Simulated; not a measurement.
# Bands by layer and vacuum level of monolayer LaI3, part 3 of 3

How far below the vacuum do the levels of monolayer LaI3 lie, and where along the normal do they sit?

DFT, PBEsol+U, plane-wave PAW, default files, scalar-relativistic (the session's first sound run).

So far, gap on the k-mesh (eV): step 3 (relaxing the atoms) 1.95.

## 4. Bands by layer (continued)

Regions along c: top from 11.5 to 16.4 Å, middle from 9.0 to 10.8 Å. The top region's edge passes close to a layer, so the weights are only a guide.

States with weight above 0.08 nearest the zero at X of the zone, within the window kept, -3.6 to 4.8 eV (levels that the program groups as degenerate share a row):

```csv
E (eV),"weight, total","weight, top","weight, middle"
-2.88,2.00,0.46,0.75
-1.79,2.00,0.33,0.50
-1.75,2.00,0.63,0.34
-1.70,2.00,0.56,0.30
-1.52,2.00,0.43,0.49
-1.11,2.00,0.49,0.53
-0.69,2.00,0.74,0.21
-0.63,2.00,0.59,0.22
2.14,2.00,0.31,0.79
2.98,2.00,0.18,0.99
```

States with weight above 0.08 nearest the zero at Γ of the zone, within the window kept, -3.6 to 4.8 eV (levels that the program groups as degenerate share a row):

```csv
E (eV),"weight, total","weight, top","weight, middle"
-1.83,1.00,0.25,0.23
-1.65,1.00,0.17,0.22
-1.48,1.00,0.32,0.13
-1.33,1.00,0.39,0.06
-1.21,1.00,0.30,0.21
-0.94,1.00,0.18,0.19
-0.73,1.00,0.27,0.29
-0.47,1.00,0.33,0.08
-0.26,1.00,0.33,0.11
0.00,1.00,0.30,0.11
```

States with weight above 0.08 nearest the zero at Y of the zone, within the window kept, -3.6 to 4.8 eV (levels that the program groups as degenerate share a row):

```csv
E (eV),"weight, total","weight, top","weight, middle"
-3.21,2.00,0.42,0.52
-2.82,2.00,0.52,0.46
-2.08,2.00,0.58,0.24
-1.70,2.00,0.43,0.57
-1.67,2.00,0.62,0.24
-1.31,2.00,0.58,0.52
-1.22,2.00,0.43,0.50
-0.83,2.00,0.76,0.15
3.18,2.00,0.28,0.91
3.57,2.00,0.22,1.10
```

States with weight above 0.08 nearest the zero at S of the zone, within the window kept, -3.6 to 4.8 eV (levels that the program groups as degenerate share a row):

```csv
E (eV),"weight, total","weight, top","weight, middle"
-3.38,2.00,0.43,0.48
-2.94,2.00,0.37,0.40
-2.87,2.00,0.68,0.29
-2.81,2.00,0.37,0.52
-1.64,2.00,0.61,0.24
-1.48,2.00,0.51,0.62
-1.34,2.00,0.57,0.55
-1.29,2.00,0.53,0.45
-0.70,2.00,0.68,0.15
3.32,2.00,0.31,0.78
```

The largest force component on a free atom is 0.060 eV/Å. The relaxation held a dispersion term that this run leaves out, so the two needn't agree; the term doesn't enter the levels.

## 5. With spin–orbit coupling

This step: DFT, PBEsol+U, plane-wave PAW, default files, with spin-orbit coupling.

Spin–orbit coupling splits and shifts levels of heavy atoms, so the bands are solved again with spinors.

File input.yaml:

```yaml
crystal:
  lattice:
    - [9.8786895386, 0.0, 0.0]
    - [0.0, 4.3055443762, 0.0]
    - [0.0, 0.0, 19.8037981544]
  atoms:
    - { symbol: I, position: [0.75, 0.5, 0.6242160441] }
    - { symbol: I, position: [0.0641114735, 0.0, 0.5751978648] }
    - { symbol: I, position: [0.4358885265, 0.0, 0.5751978648] }
    - { symbol: La, position: [0.75, 0.0, 0.5069943708] }
    - { symbol: La, position: [0.25, 0.5, 0.4930056292] }
    - { symbol: I, position: [0.9358885265, 0.5, 0.4248021352] }
    - { symbol: I, position: [0.5641114735, 0.5, 0.4248021352] }
    - { symbol: I, position: [0.25, 0.0, 0.3757839559] }
kpoints:
  mp_grid: { grid: [4, 6, 1] }
  band_path:
    path:
      - [0.5, 0.0, 0.0]
      - [0.0, 0.0, 0.0]
      - [0.0, 0.5, 0.0]
      - [0.5, 0.5, 0.0]
      - [0.5, 0.0, 0.0]
    npoints: 15
scf:
  occupations: { method: fermi_dirac, width: 0.02 }
  n_extra_bands: 40
hamiltonian:
  xc: pbesol
  pseudopotentials: { kind: paw_fr }
  hubbard:
    projectors: ortho-atomic
    sites: [{ species: La, l: f, u_eff: 6 }]
output:
  forces: true
  write_potential: true
  volumetric_format: []
  fatbands: true
magnetization:
  noncollinear: true
  spin_orbit: true
```

The run is started by

```bash
> dft run input.yaml --threads 8 --pin off --max-ram 20480MiB --backend cpu --events-out ev --progress --plain --runs-dir out
```

Numbers of over 12 decimals in the logs are rounded to 6 here.

Output:

```text
[...]
non-collinear run that drives no moment, with spin-orbit: no starting moment large enough to seed its density (crystal.atoms[].spin), no starting occupations that ask for one, no magnetisation constraint and no magnetic field, so the semilocal B_xc is pinned to zero
Crystal: 8 atoms, lattice volume = 842.318 Å³
Basis set: ecut = 420 eV, 16417 PW (Γ), exchange–correlation on 144×60×270 points (8 copies of the dense FFT grid, shifted against one another)
Bands: 164, of which v1, the nominal top of the filled ones, is band 124 counted from 1 (123 counted from 0)
Symmetry: 8 space group operations + 8 with time reversal
[...]
k-points: 12 of 24
Projection manifold: j_resolved (fully-relativistic pseudo-atomic orbitals)
[...]
SCF iter   1: F=—  HF=-56956.232884 eV  |F-HF|=—  |Δ(HF+E_count)|=         —  Δρ=1.01e-2  dr2=1.64e0  dr2_m=0.00e0 (ungated)  ethr=1.29e-3  |M|=0.00e0 ∫|m|=0.00e0 μB  |m|>n=0.0e0 m-floor=0.0e0 τ_xc=0.0e0  β_m=0.30  ⟨swp⟩=5.2  Hψ=13327  notcnv=0
[...]
spin=Noncollinear: Resta preconditioning applied to the charge; magnetization (m_x, m_y, m_z) channels mix plain (no charge-response kernel on spin).
SCF iter   2: F=—  HF=-56955.896199 eV  |F-HF|=—  |Δ(HF+E_count)|=   3.37e-1  Δρ=6.59e-3  dr2=5.64e-1  dr2_m=0.00e0 (ungated)  ethr=1.29e-3  |M|=0.00e0 ∫|m|=0.00e0 μB  |m|>n=0.0e0 m-floor=0.0e0 τ_xc=0.0e0  β_m=0.51  ⟨swp⟩=6.2  Hψ=3763  notcnv=0  defer=31
[...]
SCF iter   9: F=-56955.771769 eV  HF=-56955.771769 eV  |F-HF|=4.84e-9  |Δ(HF+E_count)|=   1.04e-7  Δρ=8.04e-7  dr2=7.58e-9  dr2_m=0.00e0 (ungated)  ethr=8.06e-11  |M|=0.00e0 ∫|m|=0.00e0 μB  |m|>n=0.0e0 m-floor=0.0e0 τ_xc=0.0e0  ⟨swp⟩=20.7  Hψ=19562  notcnv=0
SCF 1 converged in 9 iterations: F = -56955.771769 eV  dr2 = 7.58e-9
[...]
WARN: pass on a band path, mesh or list of k-points: the 61 k-points are solved 24 at a time at the most, because the 17.60 GiB of host memory that the pass is priced against does not hold them all with the solver's workspace as planned. The pass can take longer, above all where fewer k-points are solved at a time than the run has threads. As a rule a larger memory budget leaves room for more at once. The budget is what a run with no `--max-ram-frac` typed is planned for, 0.8 of the host's memory or its container's limit. More memory there lifts it, and so does a share over 0.88 that is typed (of such a share the budget is ten elevenths): [rest of the remark cut]
SCF converged after 9 iterations
Magnetization: |M| = 0.0000 μB,  M = (+0.0000, +0.0000, +0.0000) μB
Absolute magnetization: 0.0000 μB (∫|m|)
  site 0: m = (+0.0000, +0.0000, +0.0000) μB, |m| = 0.0000 μB  (R = 1.31 Å)
  site 1: m = (+0.0000, +0.0000, +0.0000) μB, |m| = 0.0000 μB  (R = 1.35 Å)
  site 2: m = (+0.0000, +0.0000, +0.0000) μB, |m| = 0.0000 μB  (R = 1.35 Å)
  site 3: m = (+0.0000, +0.0000, +0.0000) μB, |m| = 0.0000 μB  (R = 1.31 Å)
  site 4: m = (+0.0000, +0.0000, +0.0000) μB, |m| = 0.0000 μB  (R = 1.31 Å)
  site 5: m = (+0.0000, +0.0000, +0.0000) μB, |m| = 0.0000 μB  (R = 1.35 Å)
  site 6: m = (+0.0000, +0.0000, +0.0000) μB, |m| = 0.0000 μB  (R = 1.35 Å)
  site 7: m = (+0.0000, +0.0000, +0.0000) μB, |m| = 0.0000 μB  (R = 1.31 Å)
Free energy (F): -56955.771769 eV
[...]
Internal energy: -56955.771769 eV  (E = F + TS)
E sigma→0 (E₀):  -56955.771769 eV
Fermi energy:    -0.166325 eV
[...]
--- Hubbard shell moments (per corrected site; Tr N, ν in electrons; μ in μ_B) ---
  shell 0: Tr N=0.0990  μ_S=(-0.0000, -0.0000, +0.0000)  μ_L=(+0.0000, -0.0000, +0.0000)  μ=(+0.0000, -0.0000, +0.0000)  ν=0.0017 along (+0.000, -0.000, +1.000)
  shell 1: Tr N=0.0990  μ_S=(+0.0000, +0.0000, +0.0000)  μ_L=(+0.0000, -0.0000, +0.0000)  μ=(+0.0000, -0.0000, +0.0000)  ν=0.0017 along (+0.000, -0.000, +1.000)
--- Forces (eV/Å), atoms counted from 1 ---
  atom   1  I     -0.00000000     0.00000000     0.07588728
  atom   2  I     -0.00080978    -0.00000000     0.05750908
  atom   3  I      0.00080978     0.00000000     0.05750908
  atom   4  La    -0.00000000    -0.00000000     0.01380432
  atom   5  La     0.00000000     0.00000000    -0.01380432
  atom   6  I      0.00080978     0.00000000    -0.05750908
  atom   7  I     -0.00080978    -0.00000000    -0.05750908
  atom   8  I      0.00000000     0.00000000    -0.07588728
  max |Σ_I F_I| component: 2.78e-17 eV/Å
--- Band table (eV; the first three rows and the last of 12) ---
  k-point 0: bands = [... 120 lower, -1.4528, -1.4528, -1.0372, -1.0372, 0.7053, 0.7053, 0.8694, 0.8694, ... 36 higher]
  k-point 1: bands = [... 120 lower, -1.6152, -1.6152, -1.1987, -1.1987, 0.9937, 0.9937, 1.2630, 1.2630, ... 36 higher]
  k-point 2: bands = [... 120 lower, -1.8975, -1.8975, -1.5399, -1.5399, 1.5731, 1.5731, 1.9707, 1.9707, ... 36 higher]
  k-point 11: bands = [... 120 lower, -1.8668, -1.8668, -1.8668, -1.8668, 2.0538, 2.0538, 2.0538, 2.0538, ... 36 higher]
Occupation matrices written to <dir>
```

Wall time 15 min (8 threads of Arm Neoverse V2, shared host); peak memory 16 GiB; 1.9 h of CPU time.

This step gave:

| Quantity | Value |
| --- | --- |
| free energy | -56955.7718 eV |
| Fermi energy | -0.1663 eV |
| gap on the k-mesh | 1.743 eV |
| gap on the path | 1.742 eV |
| least direct gap on the path | 1.742 eV |
| valence top on path | 0 eV |
| ionisation potential, upper face | 5.69 eV |
| upper vacuum level less the lowest empty level (Kohn–Sham affinity) | 3.947 eV |
| ionisation potential, lower face | 5.69 eV |

Electronic bands along the path, in eV, zero at the valence-band maximum; v1 is the highest filled band, c1 the lowest empty one:

```csv
point,v4,v3,v2,v1,c1,c2,c3,c4
X,-0.57,-0.57,-0.57,-0.57,1.93,1.93,1.93,1.93
0.47 of the way,-0.57,-0.57,-0.29,-0.29,1.83,1.83,1.94,1.94
Γ,-0.42,-0.42,0.00,0.00,1.74,1.74,1.91,1.91
0.53 of the way,-0.76,-0.76,-0.33,-0.33,2.42,2.42,2.73,2.73
Y,-0.94,-0.94,-0.94,-0.94,2.96,2.96,2.96,2.96
0.53 of the way,-0.92,-0.92,-0.91,-0.91,3.01,3.01,3.05,3.05
S,-0.83,-0.83,-0.83,-0.83,3.09,3.09,3.09,3.09
0.53 of the way,-0.71,-0.71,-0.69,-0.69,2.53,2.53,2.53,2.53
X,-0.57,-0.57,-0.57,-0.57,1.93,1.93,1.93,1.93
```

The two runs compared:

```csv
quantity,this run,base run,difference
"ionisation potential, upper face (eV)",5.69,5.9201,-0.230
upper vacuum level less the lowest empty level (Kohn–Sham affinity) (eV),3.9475,3.9654,-0.0179
gap on the k-mesh (eV),1.7425,1.9547,-0.212
```

One result that differs is the gap on the k-mesh, 1.74 eV against 1.95 eV.

## 6. With LDA

This step: DFT, LDA+U, plane-wave PAW, default files, scalar-relativistic.

The run is repeated with LDA on the same cell, to see how much the levels hang on the functional.

input.yaml: that of step 5 with these lines changed.

```diff
@@ -16,16 +16,8 @@
   mp_grid: { grid: [4, 6, 1] }
-  band_path:
-    path:
-      - [0.5, 0.0, 0.0]
-      - [0.0, 0.0, 0.0]
-      - [0.0, 0.5, 0.0]
-      - [0.5, 0.5, 0.0]
-      - [0.5, 0.0, 0.0]
-    npoints: 15
 scf:
   occupations: { method: fermi_dirac, width: 0.02 }
-  n_extra_bands: 40
+  n_extra_bands: 20
 hamiltonian:
-  xc: pbesol
-  pseudopotentials: { kind: paw_fr }
+  xc: lda
+  pseudopotentials: { kind: paw }
   hubbard:
@@ -37,5 +29,18 @@
   volumetric_format: []
-  fatbands: true
-magnetization:
-  noncollinear: true
-  spin_orbit: true
+  eigenstates:
+    kpoints:
+      - [0.5, 0.0, 0.0]
+      - [0.4375, 0.0, 0.0]
+      - [0.375, 0.0, 0.0]
+      - [0.3125, 0.0, 0.0]
+      - [0.25, 0.0, 0.0]
+      - [0.1875, 0.0, 0.0]
+      # [... 40 more points ...]
+      - [0.5, 0.0625, 0.0]
+      - [0.5, 0.03125, 0.0]
+    e_range: [-8.0, 6.0]
+    unfold:
+      supercell_matrix: [[1, 0, 0], [0, 1, 0], [0, 0, 1]]
+      layers:
+        axis: 3
+        edges: [0.173803, 0.418806, 0.456977, 0.543023, 0.581194, 0.826197]
```

Output:

```text
[...]
Crystal: 8 atoms, lattice volume = 842.318 Å³
Basis set: ecut = 420 eV, 16417 PW (Γ)
Bands: 82, of which v1, the nominal top of the filled ones, is band 62 counted from 1 (61 counted from 0)
Symmetry: 8 space group operations
[...]
k-points: 12 of 24
[...]
SCF iter   8: F=-56298.408280 eV  HF=-56298.408280 eV  |F-HF|=7.46e-9  |Δ(HF+E_count)|=   1.22e-6  Δρ=2.19e-6  dr2=6.26e-8  ethr=8.06e-11  ⟨swp⟩=18.7  Hψ=9424  notcnv=0
SCF 1 converged in 8 iterations: F = -56298.408280 eV  dr2 = 6.26e-8
[...]
SCF converged after 8 iterations
Free energy (F): -56298.408280 eV
[...]
Internal energy: -56298.408280 eV  (E = F + TS)
E sigma→0 (E₀):  -56298.408280 eV
Fermi energy:    -0.473574 eV
[...]
--- Forces (eV/Å), atoms counted from 1 ---
  atom   1  I      0.00000000    -0.00000000    -0.10770156
  atom   2  I      0.00569633    -0.00000000    -0.06659696
  atom   3  I     -0.00569633     0.00000000    -0.06659696
  atom   4  La    -0.00000000     0.00000000     0.04837946
  atom   5  La     0.00000000    -0.00000000    -0.04837946
  atom   6  I     -0.00569633     0.00000000     0.06659696
  atom   7  I      0.00569633    -0.00000000     0.06659696
  atom   8  I     -0.00000000     0.00000000     0.10770156
  max |Σ_I F_I| component: 1.39e-17 eV/Å
--- Band table (eV; the first three rows and the last of 12) ---
  k-point 0: bands = [... 58 lower, -2.1632, -1.9018, -1.6983, -1.4373, 0.4902, 0.6343, 1.1430, 1.6572, ... 16 higher]
  k-point 1: bands = [... 58 lower, -2.3638, -2.1967, -1.9057, -1.5146, 0.7745, 1.0305, 1.2865, 1.8603, ... 16 higher]
  k-point 2: bands = [... 58 lower, -2.4262, -2.4019, -2.2263, -1.8220, 1.3391, 1.7560, 1.8419, 1.9635, ... 16 higher]
  k-point 11: bands = [... 58 lower, -2.7322, -2.7322, -2.1309, -2.1309, 1.8255, 1.8255, 1.9933, 1.9933, ... 16 higher]
Occupation matrices written to <dir>
```

The job ended after 34 s (8 threads; peak memory 4.7 GiB).

Numbers from this step:

| Item | Value |
| --- | --- |
| free energy | -56298.4083 eV |
| Fermi energy | -0.4736 eV |
| gap on the k-mesh | 1.927 eV |
| ionisation potential, upper face | 6.103 eV |
| upper vacuum level less the lowest empty level (Kohn–Sham affinity) | 4.176 eV |
| ionisation potential, lower face | 6.103 eV |

A(k,E), total over k along the path and E. Zero: valence-band maximum.

Values in eV⁻¹, 12 rows by 16 columns, each cell a mean:
```
11.0 11.3 11.5 11.3 11.5 11.8 12.6 13.6 14.2 13.9 13.1 12.5 11.8 11.2 11.0 11.0
 5.0  4.5  4.3  4.5  4.4  5.0  5.3  4.8  4.3  4.7  5.4  5.9  6.3  5.8  5.7  5.2
 2.7  2.7  2.5  2.7  2.8  2.2  1.1  0.6  0.4  0.4  0.3  0.4  0.7  2.0  2.3  2.6
 0.5  0.7  0.9  0.7  0.3  0.2  0.1  0.1  0.1  0.1  0.1  0.1  0.1  0.2  0.2  0.4
 0.2  0.3  0.6  0.7  0.4  0.3  0.2  0.2  0.2  0.2  0.2  0.2  0.2  0.2  0.2  0.2
 4.3  4.6  4.2  4.0  3.6  3.3  2.6  2.1  2.1  2.1  2.2  2.3  3.0  3.6  4.1  4.2
 8.6  6.7  6.3  6.2  5.8  6.2  7.2  7.8  7.9  7.6  7.5  7.4  6.4  5.8  6.5  8.7
 2.2  3.6  4.2  4.6  5.5  5.4  4.7  3.9  3.9  4.1  4.1  4.3  5.2  5.8  4.5  2.3
 2.8  2.9  2.8  2.8  2.8  3.0  3.3  4.0  4.2  4.2  4.2  3.9  3.3  2.5  2.6  2.8
 0.2  0.2  0.2  0.2  0.2  0.2  0.2  0.2  0.2  0.2  0.2  0.2  0.2  0.2  0.2  0.2
 0.1  0.1  0.1  0.1  0.1  0.1  0.1  0.1  0.1  0.1  0.1  0.1  0.1  0.1  0.1  0.1
 0.0  0.0  0.0  0.0  0.0  0.0  0.0  0.0  0.0  0.0  0.0  0.0  0.0  0.0  0.0  0.0
```
Columns: k along the path (Å⁻¹) from 0 to 2.10 (not evenly spaced); rows upwards: E (eV) from -6.74 to 4.82.

Peaks of A(k,E) at the labelled points: for each region the eleven nearest the zero at most, each over 6 % of that point's highest, and the highest may be left out; weight and spread sum the levels within three half widths or 0.3 eV, so near peaks share levels. Peaks of the spectral function, the first 40 of 128 rows:

```csv
point,weight on,E (eV),A (1/eV),weight near the peak,rms spread of levels (eV)
X,total,-3.56,8.097,2,0
X,total,-2.88,8.234,2,0
X,total,-1.74,21.12,8,0.096
X,total,-1.54,11.87,8,0.096
X,total,-1.12,9.138,2,0
X,total,-0.66,14.56,4,0.029
X,total,2.1,8.159,2,0
X,total,2.94,8.414,2,0
X,total,3.5,9.643,4,0.095
X,total,3.68,9.709,4,0.095
X,total,4.26,9.787,2,0
X,top,-3.56,1.728,0.426,0
X,top,-2.88,1.873,0.455,0
X,top,-1.74,5.446,1.95,0.089
X,top,-1.12,2.287,0.493,0
X,top,-0.66,4.797,1.326,0.029
X,top,2.1,1.271,0.314,0
X,top,2.94,0.773,0.183,0
X,top,3.5,0.804,0.374,0.094
X,top,3.68,0.978,0.374,0.094
X,top,4.26,0.74,0.169,0
X,top,4.66,0.721,0.251,0.06
X,middle,-3.56,1.934,0.474,0
X,middle,-2.88,3.038,0.748,0
X,middle,-1.76,4.062,1.625,0.105
X,middle,-1.54,2.67,1.625,0.105
X,middle,-1.12,2.321,0.53,0
X,middle,2.1,3.247,0.788,0
X,middle,2.94,4.232,0.995,0
X,middle,3.5,5.911,2.372,0.095
X,middle,3.68,5.661,2.372,0.095
X,middle,4.26,6.422,1.229,0
X,middle,4.68,28.42,8.852,0.048
Γ,total,-1.9,11.21,5,0.176
Γ,total,-1.64,6.615,5,0.172
Γ,total,-1.48,6.683,4,0.16
Γ,total,-1.32,7.272,3,0.104
Γ,total,-0.94,5.436,3,0.202
Γ,total,-0.74,5.327,3,0.192
Γ,total,-0.46,5.277,3,0.19
```

From the valence-band maximum. Planar mean, electrostatic potential against z:

```csv
z (Å),"planar mean, electrostatic potential (eV)"
0,6.10
1,6.10
2,6.10
3,6.10
4,6.10
5,6.09
6,5.82
7,3.27
8,-1.19
9,-3.31
10,-5.20
11,-2.14
12,-0.715
13,3.76
14,5.95
15,6.10
16,6.10
17,6.10
18,6.10
19,6.10
```

Levels are drawn here with a half width of 0.08 eV, so heights of A(k,E) don't compare between steps with other widths.

Side by side:

```csv
quantity,this run,base run,difference
"ionisation potential, upper face (eV)",6.1031,5.9201,0.183
upper vacuum level less the lowest empty level (Kohn–Sham affinity) (eV),4.1757,3.9654,0.210
gap on the k-mesh (eV),1.9275,1.9547,-0.0272
```

The two runs differ clearly in the upper vacuum level less the lowest empty level (Kohn–Sham affinity): 4.18 eV against 3.97 eV.

## 7. Outcome

```json
{"ionisation potential": "5.92 eV", "electron affinity (Kohn–Sham)": "3.97 eV", "La 5d centre of the filled part above −10 eV, from the plotted curve, layer 3": "-2.14 eV"}
```

**Reading.** The valence top of monolayer LaI3 lies 5.92 eV below the vacuum and the lowest empty level 3.97 eV without spin–orbit coupling (5.69 and 3.95 eV with it). The gap on the path is direct at Γ; with spin–orbit coupling it is direct at Γ, 1.74 eV. At 21.2 eV the valence spectrum has its highest listed peaks within 9.95 eV at 1.7 eV (I 5p), 2.8 eV (I 5p) and 3.4 eV (I 5p). At 1486.7 eV the valence spectrum has its highest listed peaks within 13 eV at 1.7 eV (I 5p), 2.8 eV (I 5p), 3.4 eV (I 5p) and 11.7 eV (I 5s), and the deeper La 5p line at 16.3 eV is higher still (without the spin–orbit splitting that a measurement shows). The shell named is the one with most of the intensity, cross sections included, not always the one with most states there. In the main run, from 1486.7 eV towards hard X-rays the I 5s share grows by 10 points, as its cross section falls more slowly with photon energy than those of the shells it gains on. With spin-orbit coupling on, the ionisation potential moves from 5.92 to 5.69 eV. With LDA, the ionisation potential moves from 5.92 to 6.10 eV. The structure comes from a computed Materials Project entry, not from a measurement. The affinity uses the Kohn–Sham gap, which is too small, so the true affinity is lower and the true ionisation potential usually higher.

[Logs are printed without paths, hosts, clocks, repeated set-up lines and the standing remarks that a program may print on its own settings, such as how far it seeks lower states.]

[Hosts, paths, dates, database ids (printed as entryN), source tags and the programs' standing remarks are cut or masked in the printed files.]

[Maps of the electrostatic potential energy from the program leave out the sawtooth potential of an applied field or a dipole correction, so their vacuum need not be flat; work functions include it.]
